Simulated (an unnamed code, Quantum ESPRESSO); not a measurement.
# Monolayer InSe: surface electronic structure, part 5 of 5

Aim: the bands that angle-resolved photoemission would see on monolayer InSe, and the vacuum level.

What experiments report for this system:
- Band energy, depth of valence band inversion: VBM (along Gamma-K) above the upper valence band at Gamma: 50 meV (micro-ARPES; exfoliated monolayer under graphene; 100 K; Noisy data; graphene-covered monolayer; inversion depth small compared with its uncertainty). “Indirect to direct gap crossover in two-dimensional InSe revealed by ARPES”, 2019, arxiv:1901.06943.

The unnamed code and Quantum ESPRESSO 7.5; DFT, PBEsol, plane-wave PAW, default files, scalar-relativistic (the session's first sound run).

So far, gap on the k-mesh (eV): step 2 (bands by layer, PBEsol) 1.62; step 3 (with spin–orbit coupling, PBEsol spin-orbit) 1.60; step 4 (the same cell in Quantum ESPRESSO) 1.60.

## (7) Quantum ESPRESSO: bands

Level of this step: DFT, PBEsol, plane waves, ultrasoft GBRV pseudopotentials, scalar-relativistic (Quantum ESPRESSO).

The bands are solved at chosen points on the fixed potential, and their plane-wave coefficients give each state's share by layer.

The input, bands.in:

```
&control
  calculation = 'bands'
  prefix = 'pes'
  outdir = './tmp'
  pseudo_dir = './pp'
  verbosity = 'high'
/
&system
  ibrav = 0
  nat = 4
  ntyp = 2
  ecutwfc = 40.0
  ecutrho = 200.0
  occupations = 'smearing'
  nbnd = 27
  smearing = 'fd'
  degauss = 0.00147
/
&electrons
  conv_thr = 4e-09
  mixing_beta = 0.3
  electron_maxstep = 120
  mixing_mode = 'local-TF'
  diago_full_acc = .true.
/
ATOMIC_SPECIES
Se 78.9710 se_pbesol_v1.uspp.F.UPF
In 114.8180 in_pbesol_v1.4.uspp.F.UPF
CELL_PARAMETERS angstrom
 4.000000000 0.000000000 0.000000000
 -2.000000000 3.464101615 0.000000000
 0.000000000 0.000000000 20.357712000
ATOMIC_POSITIONS crystal
Se 0.333333333 0.666666667 0.630163175
In 0.666666667 0.333333333 0.567668104
In 0.666666667 0.333333333 0.432398705
Se 0.333333333 0.666666667 0.369935850
K_POINTS crystal
48
 0.33333333 0.33333333 0.00000000 1
 0.31666667 0.31666667 0.00000000 1
 0.30000000 0.30000000 0.00000000 1
 0.28333333 0.28333333 0.00000000 1
 0.26666667 0.26666667 0.00000000 1
 0.25000000 0.25000000 0.00000000 1
 ! [... 40 more points ...]
 0.36666667 0.26666667 0.00000000 1
 0.35000000 0.30000000 0.00000000 1
```

Started as:

```
OMP_NUM_THREADS=1 mpirun -n 8 pw.x -nk 8 -in bands.in > bands.out
```

Numbers of over 12 decimals in the logs are rounded to 6 here.

The log of the run:

```text
[banner, memory and clock lines left out]
Program PWSCF v.7.5 starts

          URL

     Atomic positions and unit cell read from directory:
     ./tmp/pes.save/

     Message from routine setup:
     using ibrav=0 with symmetry is DISCOURAGED, use correct ibrav instead

     G-vector sticks info

     bravais-lattice index     =            0
     lattice parameter (alat)  =       7.5589  a.u.
     unit-cell volume          =    1903.6021 (a.u.)^3
     number of atoms/cell      =            4
     number of atomic types    =            2
     number of electrons       =        38.00
     number of Kohn-Sham states=           27
     kinetic-energy cutoff     =      40.0000  Ry
     charge density cutoff     =     200.0000  Ry
     Exchange-correlation= SLA  PW   PSX  PSC
                           (   1   4  10   8   0   0   0)

     celldm(1)=   7.558904  celldm(2)=   0.000000  celldm(3)=   0.000000
     celldm(4)=   0.000000  celldm(5)=   0.000000  celldm(6)=   0.000000

     crystal axes: (cart. coord. in units of alat)
               a(1) = (   1.000000   0.000000   0.000000 )
               a(2) = (  -0.500000   0.866025   0.000000 )
               a(3) = (   0.000000   0.000000   5.089428 )

     reciprocal axes: (cart. coord. in units 2 pi/alat)
               b(1) = (  1.000000  0.577350 -0.000000 )
               b(2) = (  0.000000  1.154701  0.000000 )
               b(3) = (  0.000000 -0.000000  0.196486 )

     PseudoPot. # 1 for Se read from file:
     ./pp/se_pbesol_v1.uspp.F.UPF
     Pseudo is Ultrasoft + core correction, Zval =  6.0
     Generated by new atomic code, or converted to UPF format
     Using radial grid of  877 points,  6 beta functions with:
                l(1) =   0
                l(2) =   0
                l(3) =   1
                l(4) =   1
                l(5) =   2
                l(6) =   2
     Q(r) pseudized with  8 coefficients,  rinner =    1.300   1.300   1.300
                                                       1.300   1.300

     PseudoPot. # 2 for In read from file:
     ./pp/in_pbesol_v1.4.uspp.F.UPF
     Pseudo is Ultrasoft + core correction, Zval = 13.0
     Generated by new atomic code, or converted to UPF format
     Using radial grid of  889 points,  6 beta functions with:
                l(1) =   0
                l(2) =   0
                l(3) =   1
                l(4) =   1
                l(5) =   2
                l(6) =   2
     Q(r) pseudized with  6 coefficients,  rinner =    1.400   1.400   1.400
                                                       1.400   1.400

     atomic species   valence    mass     pseudopotential
     Se                6.00    78.97100     Se( 1.00)
     In               13.00   114.81800     In( 1.00)

      6 Sym. Ops. (no inversion) found

                                    s                        frac. trans.

      isym =  1     identity

 cryst.   s( 1) = (     1          0          0      )
                  (     0          1          0      )
                  (     0          0          1      )

 cart.    s( 1) = (  1.0000000 -0.0000000  0.0000000 )
                  (  0.0000000  1.0000000  0.0000000 )
                  (  0.0000000  0.0000000  1.0000000 )

      isym =  2     120 deg rotation - cryst. axis [0,0,1]

 cryst.   s( 2) = (     0          1          0      )
                  (    -1         -1          0      )
                  (     0          0          1      )

 cart.    s( 2) = ( -0.5000000 -0.8660254  0.0000000 )
                  (  0.8660254 -0.5000000  0.0000000 )
                  (  0.0000000  0.0000000  1.0000000 )

      isym =  3     120 deg rotation - cryst. axis [0,0,-1]

 cryst.   s( 3) = (    -1         -1          0      )
                  (     1          0          0      )
                  (     0          0          1      )

 cart.    s( 3) = ( -0.5000000  0.8660254  0.0000000 )
[...]
isym =  4     inv. 180 deg rotation - cart. axis [1,0,0]

 cryst.   s( 4) = (    -1          0          0      )
[...]
cart.    s( 4) = ( -1.0000000  0.0000000  0.0000000 )
[...]
isym =  5     inv. 180 deg rotation - cryst. axis [0,1,0]

 cryst.   s( 5) = (     1          1          0      )
[...]
cart.    s( 5) = (  0.5000000  0.8660254  0.0000000 )
[...]
(  0.0000000  0.0000000  1.0000000 )

      isym =  6     inv. 180 deg rotation - cryst. axis [1,1,0]

 cryst.   s( 6) = (     0         -1          0      )
                  (    -1          0          0      )
                  (     0          0          1      )

 cart.    s( 6) = (  0.5000000 -0.8660254  0.0000000 )
                  ( -0.8660254 -0.5000000  0.0000000 )
                  (  0.0000000  0.0000000  1.0000000 )

   Cartesian axes

     site n.     atom                  positions (alat units)
         1        Se     tau(   1) = (  -0.0000000   0.5773503   3.2071701  )
         2        In     tau(   2) = (   0.5000000   0.2886751   2.8891059  )
         3        In     tau(   3) = (   0.5000000   0.2886751   2.2006621  )
         4        Se     tau(   4) = (  -0.0000000   0.5773503   1.8827619  )

   Crystallographic axes

     site n.     atom                  positions (cryst. coord.)
         1        Se     tau(   1) = (  0.3333333  0.6666667  0.6301632  )
         2        In     tau(   2) = (  0.6666667  0.3333333  0.5676681  )
         3        In     tau(   3) = (  0.6666667  0.3333333  0.4323987  )
         4        Se     tau(   4) = (  0.3333333  0.6666667  0.3699358  )

     number of k points=    48  Fermi-Dirac smearing, width (Ry)=  0.0015
                       cart. coord. in units 2pi/alat
        k(    1) = (   0.3333333   0.5773503   0.0000000), wk =   0.0416667
        k(    2) = (   0.3166667   0.5484828   0.0000000), wk =   0.0416667
        k(    3) = (   0.3000000   0.5196152   0.0000000), wk =   0.0416667
        k(    4) = (   0.2833333   0.4907477   0.0000000), wk =   0.0416667
        k(    5) = (   0.2666667   0.4618802   0.0000000), wk =   0.0416667
        k(    6) = (   0.2500000   0.4330127   0.0000000), wk =   0.0416667
        k(    7) = (   0.2333333   0.4041452   0.0000000), wk =   0.0416667
        k(    8) = (   0.2166667   0.3752777   0.0000000), wk =   0.0416667
        k(    9) = (   0.2000000   0.3464102   0.0000000), wk =   0.0416667
        k(   10) = (   0.1833333   0.3175426   0.0000000), wk =   0.0416667
[...]
cryst. coord.
[...]
k(   44) = (   0.4166667   0.1666667   0.0000000), wk =   0.0416667
        k(   45) = (   0.4000000   0.2000000   0.0000000), wk =   0.0416667
        k(   46) = (   0.3833333   0.2333333   0.0000000), wk =   0.0416667
        k(   47) = (   0.3666667   0.2666667   0.0000000), wk =   0.0416667
        k(   48) = (   0.3500000   0.3000000   0.0000000), wk =   0.0416667

     Dense  grid:    90569 G-vectors     FFT dimensions: (  36,  36, 180)

     Smooth grid:    65075 G-vectors     FFT dimensions: (  32,  32, 160)

     The potential is recalculated from file :
     ./tmp/pes.save/charge-density

     negative rho (up, down):  3.584E-04 0.000E+00
     Starting wfcs are   26 randomized atomic wfcs +    1 random wfcs

     Band Structure Calculation
     Davidson diagonalization with overlap

     Computing kpt #:     1  of     6 on this pool

     Computing kpt #:     2  of     6 on this pool

     Computing kpt #:     3  of     6 on this pool

     Computing kpt #:     4  of     6 on this pool

     Computing kpt #:     5  of     6 on this pool

     Computing kpt #:     6  of     6 on this pool

     ethr =  1.05E-11,  avg # of iterations = 79.0

     End of band structure calculation

          k = 0.3333 0.5774 0.0000 (  8094 PWs)   bands (ev):

   -15.4083 -15.3056 -15.2206 -15.0979 -14.9713 -14.9260 -14.9117 -14.8160
   -14.8109 -14.5991 -12.5365 -12.4600  -6.8007  -6.0005  -4.4865  -4.1392
    -3.0629  -2.5658  -2.3896   1.2605   1.9837   2.7966   3.7970   5.2312
     6.3419   6.3452   6.7909

          k = 0.3167 0.5485 0.0000 (  8092 PWs)   bands (ev):

   -15.4080 -15.3050 -15.2206 -15.0976 -14.9721 -14.9253 -14.9117 -14.8182
   -14.8087 -14.5993 -12.5429 -12.4658  -6.8016  -6.0003  -4.4629  -4.1141
    -3.0912  -2.5712  -2.3650   1.2774   1.9761   2.7959   3.8123   5.1816
     6.1297   6.4334   6.7635

          k = 0.3000 0.5196 0.0000 (  8082 PWs)   bands (ev):

   -15.4066 -15.3029 -15.2208 -15.0963 -14.9740 -14.9237 -14.9117 -14.8215
   -14.8053 -14.5999 -12.5632 -12.4845  -6.8006  -5.9939  -4.3945  -4.0437
    -3.1722  -2.5883  -2.2928   1.3270   1.9599   2.7915   3.8554   5.0657
     5.8960   6.3645   6.6966

          k = 0.2833 0.4907 0.0000 (  8098 PWs)   bands (ev):

   -15.4038 -15.2992 -15.2212 -15.0945 -14.9764 -14.9220 -14.9120 -14.8248
[...]
5.6468   6.2730   6.6074

          k = 0.2667 0.4619 0.0000 (  8110 PWs)   bands (ev):

[...]
5.3919   6.2157   6.4938

          k = 0.2500 0.4330 0.0000 (  8122 PWs)   bands (ev):

[...]
5.1435   6.2083   6.3407

          k = 0.2333 0.4041 0.0000 (  8094 PWs)   bands (ev):

[...]
4.9152   6.1416   6.2501

          k = 0.2167 0.3753 0.0000 (  8116 PWs)   bands (ev):

[...]
4.7250   5.9210   6.1847

          k = 0.2000 0.3464 0.0000 (  8140 PWs)   bands (ev):

[...]
4.6029   5.6997   6.0872

          k = 0.1833 0.3175 0.0000 (  8139 PWs)   bands (ev):

[...]
4.5735   5.4865   5.8550

[...]
k = 0.4167 0.4330 0.0000 (  8120 PWs)   bands (ev):

[...]
5.3954   6.3638   6.9425

          k = 0.4000 0.4619 0.0000 (  8108 PWs)   bands (ev):

[...]
5.3468   6.4730   6.9168

          k = 0.3833 0.4907 0.0000 (  8098 PWs)   bands (ev):

[...]
5.4696   6.5851   6.8349

          k = 0.3667 0.5196 0.0000 (  8080 PWs)   bands (ev):

[...]
-14.8046 -14.5996 -12.5571 -12.4789  -6.8127  -6.0132  -4.3933  -4.0326
    -3.1366  -2.5833  -2.3323   1.3175   1.9381   2.8098   3.8390   4.9730
     5.7373   6.6888   6.7039

          k = 0.3500 0.5485 0.0000 (  8094 PWs)   bands (ev):

   -15.4081 -15.3052 -15.2206 -15.0975 -14.9722 -14.9252 -14.9116 -14.8184
   -14.8085 -14.5992 -12.5421 -12.4651  -6.8032  -6.0029  -4.4627  -4.1126
    -3.0858  -2.5705  -2.3710   1.2763   1.9733   2.7982   3.8108   5.1676
     6.0653   6.5366   6.7633

     XML data file, pseudopotentials, collected wavefunctions

```

A(k,E), total over k along the path and E. Zero: valence-band maximum.

Ten even steps from '_' (0.0 eV⁻¹) to '@' (6.5 eV⁻¹), each cell a mean:
```
::::..______::--::::::==++==::::::====--::......::----::::::
__________..::::....::______::::::....::--====--====--..____
::::::::....____----__________________________..______..::::
::::::::--====::__..::______..::::..__________________..::::
..::::::::......::____::::::____::--==--::..______::==--::..
..________________....______..::______..--========::____....
______________________::::::..______________________________
____________________________________________________________
____________________________________________________________
____________....::::::::::::::::::::..______________________
______..::::..____::==%%@@%%++--......::::..________________
::::::..______::====++::..::++======--::..::::::::::::::::::
--::::::::--++==----..________----::::--++****##**--::::::--
::::::::--==::::::______________::::........__....====::::::
....--++==::::..__________________..::::..::::::::::::::....
----::__________..::::::::::::::..____________________::----
____________..::__________________::..______________________
________..::..________________________::..__________________
::::::::..______________________________..::::....::::::::::
........::::::::::::::........::::::::::..____....______....
........__________________________________..::::::::::......
____________________________________________________________
```
Columns: k along the path (Å⁻¹) from 0 to 2.48; rows upwards: E (eV) from -6.52 to 5.16.

Peaks of A(k,E) at the labelled points: for each region the eleven nearest the zero at most, each over 6 % of that point's highest, and the highest may be left out; weight and spread sum the levels within three half widths or 0.3 eV, so near peaks share levels. Peaks of the spectral function, the first 40 of 79 rows:

```tsv
point	weight on	E (eV)	A (1/eV)	weight near the peak	rms spread of levels (eV)
K	total	-5.54	3.981	1	0
K	total	-4.74	3.994	1	0
K	total	-3.24	4.203	1	0
K	total	-2.88	4.189	1	0
K	total	-1.82	4.129	1	0
K	total	-1.3	4.757	2	0.088
K	total	-1.14	4.747	2	0.088
K	total	2.52	4.012	1	0
K	total	3.24	4.066	1	0
K	total	4.04	4.022	1	0
K	total	5.04	3.988	1	0
K	top	-5.54	1.292	0.323	0
K	top	-4.74	1.763	0.443	0
K	top	-3.24	1.712	0.406	0
K	top	-2.88	1.876	0.451	0
K	top	-1.82	1.531	0.371	0
K	top	-1.32	1.9	0.665	0.084
K	top	-1.16	1.264	0.665	0.084
K	top	2.52	0.835	0.206	0
K	top	3.24	1.308	0.324	0
K	top	4.04	0.844	0.208	0
K	top	5.04	1.274	0.32	0
K	middle	-5.54	1.281	0.325	0
K	middle	-4.74	0.406	0.099	0
K	middle	-3.24	0.681	0.165	0
K	middle	-2.88	0.399	0.09	0
K	middle	-1.82	0.955	0.231	0
K	middle	-1.14	2.178	0.642	0.069
K	middle	2.52	2.255	0.566	0
K	middle	3.24	1.339	0.324	0
K	middle	4.04	2.295	0.575	0
K	middle	5.04	1.267	0.317	0
Γ	total	-5.48	3.985	1	0
Γ	total	-3.06	3.994	1	0
Γ	total	-0.46	12.67	4	0.042
Γ	total	-0.08	4.688	1	0
Γ	total	1.6	4.036	1	0
Γ	total	2.76	4.002	1	0
Γ	total	5.02	8.162	2	0
Γ	top	-5.48	0.722	0.18	0
```

Levels are drawn here with a half width of 0.08 eV, so heights of A(k,E) don't compare between steps with other widths.

## (8) Cross-check between programs

Same cell, functional and SCF mesh; potentials, basis and cutoffs are each program's own. Levels count from each run's own zero.

```tsv
quantity	unnamed code	QE
ionisation potential, upper face (eV)	5.98	5.98
level at K (eV)	-1.81	-1.81
level at K (eV)	-1.31	-1.31
level at K (eV)	-1.13	-1.14
level at K (eV)	2.51	2.52
level at Γ (eV)	-0.50	-0.50
level at Γ (eV)	-0.42	-0.42
level at Γ (eV)	-0.07	-0.08
level at Γ (eV)	1.62	1.60
level at M (eV)	-1.59	-1.60
level at M (eV)	-1.58	-1.58
level at M (eV)	-1.40	-1.40
level at M (eV)	-0.98	-0.98
```

## (9) What came out

```
ionisation potential          : 5.98 eV
electron affinity (Kohn–Sham) : 4.36 eV
```

In words: The valence top of monolayer InSe lies 5.98 eV below the vacuum and the lowest empty level 4.36 eV without spin–orbit coupling (5.96 and 4.35 eV with it). The gap on the path is indirect, from a point between K and Γ to Γ; with spin–orbit coupling it is indirect, from a point between K and Γ to Γ, 1.59 eV. At 21.2 eV the valence spectrum has its highest listed peaks within 9.95 eV at 0.1 eV (Se 4p), 0.8 eV (Se 4p), 1.5 eV (Se 4p), 2.1 eV (Se 4p) and 2.7 eV (Se 4p). At 1486.7 eV the valence spectrum has its highest listed peaks within 13 eV at 0.8 eV (Se 4p), 1.5 eV (Se 4p), 2.1 eV (Se 4p) and 11.5 eV (Se 4s), and the deeper In 4d line at 13.7 eV is higher still (without the spin–orbit splitting that a measurement shows). The shell named is the one with most of the intensity, cross sections included, not always the one with most states there. In the main run, from 1486.7 eV towards hard X-rays the Se 4s share grows by 24 points, as its cross section falls more slowly with photon energy than those of the shells it gains on. With spin-orbit coupling on, the ionisation potential moves from 5.98 to 5.96 eV. The plane-wave programs agree on the ionisation potential, upper face to 0.01 eV. Over the 12 levels in this table, those of QE differ from the unnamed code's by 0.004 eV on average and 0.018 eV at most, matching each to the nearest level within 0.3 eV. No difference from the measured values is worked out, since they weren't matched one to one with these outputs. The in-plane lattice is the parent's, not this functional's own, and band edges are sensitive to such strain. Semilocal functionals put filled localised shells such as In 4d too near the top of the filled states. The affinity uses the Kohn–Sham gap, which is too small, so the true affinity is lower and the true ionisation potential usually higher.

[Logs are printed without paths, hosts, clocks, repeated set-up lines and the standing remarks that a program may print on its own settings, such as how far it seeks lower states.]

[Hosts, paths, dates, database ids (printed as entryN), source tags and the programs' standing remarks are cut or masked in the printed files.]

[Maps of the electrostatic potential energy from the unnamed code leave out the sawtooth potential of an applied field or a dipole correction, so their vacuum need not be flat; work functions include it.]
